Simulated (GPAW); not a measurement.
An input for GPAW 26.7.0 (GaAs (F-43m)):

```python
import json
import numpy as np
from gpaw.mpi import world
from gpaw.response.g0w0 import G0W0

gw = G0W0('full.gpw',
    filename='gw',
    kpts=[0],
    bands=(2, 6),
    ecut=175,
    nbands=237,
    integrate_gamma='WS',
    ppa=True)
gw.calculate()
res = {mode: {k: v for k, v in r.items() if k != 'sigma_eskwn'}
       for mode, r in gw.all_results.items()}

if world.rank == 0:
    with open('result.json', 'w') as f:
        json.dump(res, f, default=lambda x: x.tolist())
```

```sh
mpirun -n 4 gpaw python run.py
```

The stored states that it reads are on a 6×6×6 mesh. It takes space group F-43m (No. 216, cubic). The conventional cell has a = 5.654 Å, b = 5.654 Å, c = 5.654 Å, α = 90.00°, β = 90.00°, γ = 90.00°. Ga has 4 As at 2.45 Å nearest. Nearest to As lie 4 Ga at 2.45 Å. Farther neighbours are not listed.

Q: How long will it take on 4 MPI ranks of Arm Neoverse V1, shared host, and how much memory?

It took 2.3 min; on shared hardware allow 70 s to 4.7 min. Peak host memory was 1.1 GiB.

The screening grows as filled bands × empty bands × pairs of k points, times the square of the screening basis for the matrix.

[Paths, hosts, dates, memory and timing lines, banners, echoed tables and standing remarks are left out of the program output.]

[Logs are printed without paths, hosts, clocks, repeated set-up lines and the standing remarks that a program may print on its own settings, such as how far it seeks lower states.]

[Runs of the session that timed out or met a known fault of the program may be left out.]

[Hosts, paths, dates, database ids (printed as entryN), source tags and the programs' standing remarks are cut or masked in the printed files.]
